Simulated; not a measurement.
## ZnSe (F-43m): Zn_i (6-fold void), q = 0

One charge state (0) of a self-interstitial in ZnSe (F-43m), run in a cell of 54 host atoms with 1 Zn put in.

Calculated with an electronic-structure code; plane-wave PAW DFT, r2SCAN; relaxation and single points of a defect supercell.

### 1. Starting point

The cell holds 55 atoms: 28 Zn and 27 Se. Its edges and angles: a = 12.017 Å, b = 12.017 Å, c = 12.017 Å, α = 60.0°, β = 60.0°, γ = 60.0°. It derives from ZnSe (space group F-43m). Nearest the centre at fractional (0.708, 0.208, 0.875): Zn55 at 0.00 Å, Zn37 at 2.35 Å, Se42 at 2.35 Å, Zn47 at 2.35 Å, Se38 at 2.35 Å, Zn43 at 2.35 Å, Se48 at 2.35 Å, Se20 at 3.68 Å.

Coordinates:

```xyz
55
Lattice="0.0000 8.4973 8.4973 8.4973 0.0000 8.4973 8.4973 8.4973 0.0000" Properties=species:S:1:pos:R:3 pbc="T T T"
Zn    0.0000    0.0000    0.0000
Se    1.4162    1.4162    1.4162
Zn    2.8324    2.8324    0.0000
Se    4.2487    4.2487    1.4162
Zn    5.6649    5.6649    0.0000
Se    7.0811    7.0811    1.4162
Zn    2.8324    0.0000    2.8324
Se    4.2487    1.4162    4.2487
Zn    5.6649    2.8324    2.8324
Se    7.0811    4.2487    4.2487
Zn    8.4973    5.6649    2.8324
Se    9.9135    7.0811    4.2487
Zn    5.6649    0.0000    5.6649
Se    7.0811    1.4162    7.0811
Zn    8.4973    2.8324    5.6649
Se    9.9135    4.2487    7.0811
Zn   11.3298    5.6649    5.6649
Se   12.7460    7.0811    7.0811
Zn    0.0000    2.8324    2.8324
Se    1.4162    4.2487    4.2487
Zn    2.8324    5.6649    2.8324
Se    4.2487    7.0811    4.2487
Zn    5.6649    8.4973    2.8324
Se    7.0811    9.9135    4.2487
Zn    2.8324    2.8324    5.6649
Se    4.2487    4.2487    7.0811
Zn    5.6649    5.6649    5.6649
Se    7.0811    7.0811    7.0811
Zn    8.4973    8.4973    5.6649
Se    9.9135    9.9135    7.0811
Zn    5.6649    2.8324    8.4973
Se    7.0811    4.2487    9.9135
Zn    8.4973    5.6649    8.4973
Se    9.9135    7.0811    9.9135
Zn   11.3298    8.4973    8.4973
Se   12.7460    9.9135    9.9135
Zn    0.0000    5.6649    5.6649
Se    1.4162    7.0811    7.0811
Zn    2.8324    8.4973    5.6649
Se    4.2487    9.9135    7.0811
Zn    5.6649   11.3298    5.6649
Se    7.0811   12.7460    7.0811
Zn    2.8324    5.6649    8.4973
Se    4.2487    7.0811    9.9135
Zn    5.6649    8.4973    8.4973
Se    7.0811    9.9135    9.9135
Zn    8.4973   11.3298    8.4973
Se    9.9135   12.7460    9.9135
Zn    5.6649    5.6649   11.3298
Se    7.0811    7.0811   12.7460
Zn    8.4973    8.4973   11.3298
Se    9.9135    9.9135   12.7460
Zn   11.3298   11.3298   11.3298
Se   12.7460   12.7460   12.7460
Zn    9.2054   13.4541    7.7892
```

The host's dielectric constants go in as inputs: 7.48 for the electrons alone, 10.54 with the ions, computed on the host (DFPT, PBEsol, on the r2SCAN cell), and a cell off the functional's own equilibrium shifts the ionic part.

The cell's shortest repeat is 12.0 Å.

### 2. Geometry, r2SCAN

Each atom starts 0.05 Å or so off its site in a random direction: a symmetric start keeps its symmetry, and would miss off-centre moves and Jahn–Teller distortions. Forces are taken at one point at (¼, ¼, ¼).

Contents of q0.relax/input.yaml:

```yaml
crystal:
  lattice:
    - [0.0, 2.8324425, 2.8324425]
    - [2.8324425, 0.0, 2.8324425]
    - [2.8324425, 2.8324425, 0.0]
  atoms:
    - { symbol: Zn, position: [0.0, 0.0, 0.0] }
    - { symbol: Se, position: [0.25, 0.25, 0.25] }
  supercell: [3, 3, 3]
  defects:
    - { interstitial: { symbol: Zn, position: [0.708333, 0.208333, 0.875] } }
basis:
  ecutwfc: 500
  xc_grid: 2
hamiltonian:
  xc: r2scan
  pseudopotentials: { kind: paw, paw: { folder: soft_1 } }
kpoints:
  mp_grid: { grid: [1, 1, 1], shift: [0.25, 0.25, 0.25] }
scf:
  occupations: { method: fixed }
  max_iter: 60
output:
  forces: true
  charged_corrections: { epsilon: 7.48, static_epsilon: 10.54 }
relax:
  f_tol: 0.02
  max_steps: 80
  random_displacement: { amplitude: 0.05, seed: 9880 }
checkpoint:
  write: "../q0.relax.run"
  compress: false
  write_wavefunctions: true
  write_every: 100000
```

Run with:

```bash
> dft run input.yaml --threads 32 --pin off --max-ram 56524MiB --backend cuda --events-out ev --progress --plain --runs-dir out --max-vram 78GiB
```

The log of the run:

```text
[... repeated set-up lines and file paths are left out, and long positions are rounded to six places ...]
Engine: dft, aarch64-unknown-linux-gnu
[...]
Pseudopotential: Zn, paw, valence charge 12, recommended cutoff 500 eV (meta_gga), soft_1/Zn.paw
Pseudopotential: Se, paw, valence charge 16, recommended cutoff 500 eV (meta_gga), soft_1/Se.paw
Functional definition: r2SCAN
[...]
Crystal: 55 atoms, lattice volume = 1227.092 Å³
Basis set: ecut = 500 eV, 30923 PW (Γ), exchange–correlation on 180×180×180 points (8 copies of the dense FFT grid, shifted against one another)
Bands: 461, of which v1, the nominal top of the filled ones, is band 384 counted from 1 (383 counted from 0)
[...]
k-points: 1
[...]
Functional: x = r2scan, c = r2scan; τ floored in thin density (d = 2e-4 eV/Å³)
[...]
SCF iter  10: F=-241066.578943 eV  HF=-241066.578948 eV  |F-HF|=4.96e-6  |Δ(HF+E_count)|=   8.08e-6  Δρ=2.88e-5  dr2=5.01e-6  dr2_τ=6.88e-8  ethr=1.30e-9  ⟨swp⟩=4.0  Hψ=1599  notcnv=0
SCF 1 converged in 10 iterations: F = -241066.578943 eV  dr2 = 5.01e-6
[...]
relax step   1: F+E_penalty+E_count = -241066.57894263 eV  Δ(F+E_penalty+E_count) = +0.000e0 eV  max|allowed force component| = 1.827e0 eV/Å  Δτ_max = 0.0000 Å  (10 SCF iters, dr2 threshold 1.00e-5 eV [...]
[... the SCF cycles and remarks between the steps are left out from here to the last step ...]
relax step   9: F+E_penalty+E_count = -241068.51586498 eV  Δ(F+E_penalty+E_count) = +1.057e-3 eV  max|allowed force component| = 3.785e-2 eV/Å  Δτ_max = 0.0199 Å  (8 SCF iters, rejected (line search))
[...]
relax step  10: F+E_penalty+E_count = -241068.51783971 eV  Δ(F+E_penalty+E_count) = -9.175e-4 eV  max|allowed force component| = 8.893e-3 eV/Å  Δτ_max = 0.0096 Å  (8 SCF iters, accepted)
[...]
SCF 11 converged in 2 iterations: F = -241068.517840 eV  dr2 = 1.99e-9
[...]
SCF converged after 2 iterations
[...]
```

The job ended after 11 s (1 × NVIDIA GB200 with 32 threads of Arm Neoverse V2, shared host; peak memory 2.1 GiB; 31 s of CPU time).

The steps of the relaxation:

| step | energy less that of the first step (eV) | largest force component (eV/Å) |
| --- | --- | --- |
| 1 | 0.0000 | 1.8266 |
| 2 | -1.1734 | 0.8665 |
| 3 | -1.4947 | 0.4345 |
| 4 | -1.6379 | 0.3113 |
| 5 | -1.7792 | 0.2681 |
| 6 | -1.8844 | 0.1509 |
| 7 | -1.9309 | 0.0385 |
| 8 | -1.9380 | 0.0254 |
| 9 | -1.9369 | 0.0379 |
| 10 | -1.9389 | 0.0089 |

Relaxation step 9 was tried and not accepted.

The atoms that moved most (Å, from the sites as typed, ahead of the random displacement, the mean shift of all atoms taken out):

```csv
atom,dx,dy,dz,length
Zn55,0.639,-0.738,-0.737,1.224
Zn47,-0.064,-0.041,0.100,0.126
Se38,-0.040,0.118,-0.016,0.125
Zn37,-0.062,0.100,-0.042,0.125
Se48,-0.040,-0.017,0.116,0.124
Se26,0.099,-0.015,-0.015,0.101
Se42,-0.085,0.028,0.027,0.093
Zn25,0.069,-0.029,-0.029,0.080
```

The largest force component ends at 0.0089 eV/Å, within the tolerance of 0.02 eV/Å. The energy fell by 1.94 eV, counted from the randomly displaced start.

Neighbours of Zn55 at the end:

```csv
atom,distance (Å)
Zn43,2.493
Zn47,2.533
Zn37,2.533
Zn25,2.534
Se42,2.849
Se30,2.864
Se20,2.866
Se48,2.978
Se38,2.981
Se26,3.000
```

### 3. Single point on the relaxed structure

The relaxed structure is kept and the sampling changed to a 2×2×2 shifted mesh. This run also reports how far each state near the gap is spread.

The sampling is now a 2×2×2 shifted mesh.

Contents of q0.point/input.yaml:

```yaml
crystal:
  checkpoint: "../q0.relax.run"
  host: checkpoint
basis:
  ecutwfc: 500
  xc_grid: 2
hamiltonian:
  xc: r2scan
  pseudopotentials: { kind: paw, paw: { folder: soft_1 } }
kpoints:
  mp_grid: { grid: [2, 2, 2], shift: [0.5, 0.5, 0.5] }
scf:
  occupations: { method: fermi_dirac, width: 0.01 }
  max_iter: 60
output:
  forces: true
  eigenvalues: true
  charged_corrections:
    epsilon: 7.48
    static_epsilon: 10.54
    defect_position: [0.708333, 0.208333, 0.875]
  eigenstates: { localisation: true }
  populations: true
  band_densities: [{ bands: [v1, v1] }, { bands: [c1, c1] }]
  write_density: true
  write_potential: true
  volumetric_format: npy
checkpoint:
  read: "../q0.relax.run"
  write: "../q0.point.run"
  compress: false
  write_wavefunctions: false
  write_every: 100000
```

The log of the run:

```text
crystal.checkpoint: the structure is that of <dir>, a `relax` run, at its step 10: its result, under r2scan at a charge of 0 e; 55 atoms read, 0 with a starting moment; crystal.structure_sha256 for th [...]
[...]
Crystal: 55 atoms, lattice volume = 1227.092 Å³
Basis set: ecut = 500 eV, 30923 PW (Γ), exchange–correlation on 180×180×180 points (8 copies of the dense FFT grid, shifted against one another)
Bands: 461, of which v1, the nominal top of the filled ones, is band 384 counted from 1 (383 counted from 0)
[...]
SCF iter   2: F=—  HF=-241071.430082 eV  |F-HF|=—  |Δ(HF+E_count)|=   1.46e-2  Δρ=1.21e-3  dr2=2.63e-2  dr2_τ=1.60e-4  ethr=1.16e-5  ⟨swp⟩=3.2  Hψ=2621  notcnv=0
[...]
SCF iter   7: F=—  HF=-241071.426249 eV  |F-HF|=—  |Δ(HF+E_count)|=   7.54e-6  Δρ=2.16e-5  dr2=3.42e-6  dr2_τ=3.17e-8  ethr=1.51e-9  ⟨swp⟩=2.0  Hψ=2562  notcnv=0
SCF iter   8: F=—  HF=-241071.426248 eV  |F-HF|=—  |Δ(HF+E_count)|=   6.16e-7  Δρ=1.03e-5  dr2=7.42e-7  dr2_τ=9.25e-9  ethr=4.45e-10  ⟨swp⟩=3.0  Hψ=2466  notcnv=0
[...]
SCF 1 converged in 9 iterations: F = -241071.426248 eV  dr2 = 3.13e-8
[...]
SCF converged after 9 iterations
[...]
--- Löwdin populations: 55 sites ---
[...]
spilling = 0.006888 (of n_electrons = 768.000000)
--- Band densities, each state counted as filled ---
[...]
```

Run time: 6.2 s. Hardware: 1 × NVIDIA GB200 with 32 threads; peak memory 2.7 GiB; 56 s of CPU time.

Reading the cycles: dr2 is the Hartree energy of the density residual (eV), the measure of convergence; HF is the Harris–Foulkes estimate of the energy, which meets the free energy F at convergence.

Under r2SCAN at a 2×2×2 shifted mesh the largest force component on this structure is 0.17 eV/Å, so it isn't at rest in these settings.

From eigenstates.tsv, first k-point; energies on the run's zero. The participation number counts the atoms that a state is spread over, of 55; bands count from 0.

| spin | band | energy (eV) | occupation | participation | largest share on | share |
| --- | --- | --- | --- | --- | --- | --- |
| both | 378 | 5.726 | 2.00 | 37.2 | Se40 | 0.04 |
| both | 379 | 5.926 | 2.00 | 42.5 | Se52 | 0.03 |
| both | 380 | 5.926 | 2.00 | 42.5 | Se26 | 0.03 |
| both | 381 | 6.334 | 2.00 | 41.4 | Se52 | 0.03 |
| both | 382 | 6.335 | 2.00 | 41.3 | Se14 | 0.03 |
| both | 383 | 7.914 | 2.00 | 9.8 | Zn55 | 0.28 |
| both | 384 | 8.973 | 0.00 | 49.8 | Zn55 | 0.04 |
| both | 385 | 9.322 | 0.00 | 38.6 | Zn43 | 0.07 |
| both | 386 | 9.662 | 0.00 | 46.5 | Zn29 | 0.03 |
| both | 387 | 9.709 | 0.00 | 27.7 | Zn37 | 0.09 |
| both | 388 | 9.710 | 0.00 | 27.7 | Zn25 | 0.09 |

Under r2SCAN at the first k-point of a 2×2×2 shifted mesh, the highest filled state is spread over 10 of 55 atoms, and the lowest empty one, 1.06 eV above it, is spread over 50 of 55 atoms.

### 4. Results

```json
{"charge": "0", "total moment": "none, the run has no spin polarisation", "energy gained in the first finished relaxation of this state as set up": "1.94 eV, from the start as set up", "largest displacement from the places given at the start": "1.22 Å", "neighbours of Zn55": "Zn 2.49, Zn 2.53, Zn 2.53, Zn 2.53, Se 2.85, Se 2.86, Se 2.87 Å", "highest filled state at the first k-point": "spread over 10 of 55 atoms", "lowest empty state at the first k-point": "1.06 eV above it, spread over 50 of 55 atoms"}
```

What this shows: At charge 0 the cell relaxes by 1.94 eV from its start (a figure that depends in part on that start) in its first finished relaxation; after the last one (r2SCAN) atoms stand up to 1.22 Å from the places given at the start; at the first k-point the highest filled state is spread over 10 of 55 atoms and the lowest empty one lies 1.06 eV above it. place-levels (r2SCAN) holds charge 0 at 0 μB, and puts (+1/0) at 1.64 eV (no change of the lowest state) and (0/−1) at 1.86 eV (with band filling) above the valence top, with a gap of 1.86 eV. The energy fell by 1.939 eV from the randomly displaced start; against the sites as typed, Zn55 ends farthest off, by 1.22 Å, once the mean shift is taken out. Zn55 ends 1.22 Å from where it was put, so the defect's name tells the start alone. What this leaves open: r2SCAN makes the gap too small and tends to spread out bound carriers; force components of up to 0.17 eV/Å remain in a run at the final settings.

[Logs are printed without paths, hosts, clocks, repeated set-up lines and the standing remarks that a program may print on its own settings, such as how far it seeks lower states.]

[Hosts, paths, dates, database ids (printed as entryN), source tags and the programs' standing remarks are cut or masked in the printed files.]

[A defect's name tells the site on which it was built; relaxed atoms can leave that site.]

[For some hosts the program warned that the k-mesh of the response run may be too coarse for force constants and the static dielectric constant; such warnings are not shown here.]
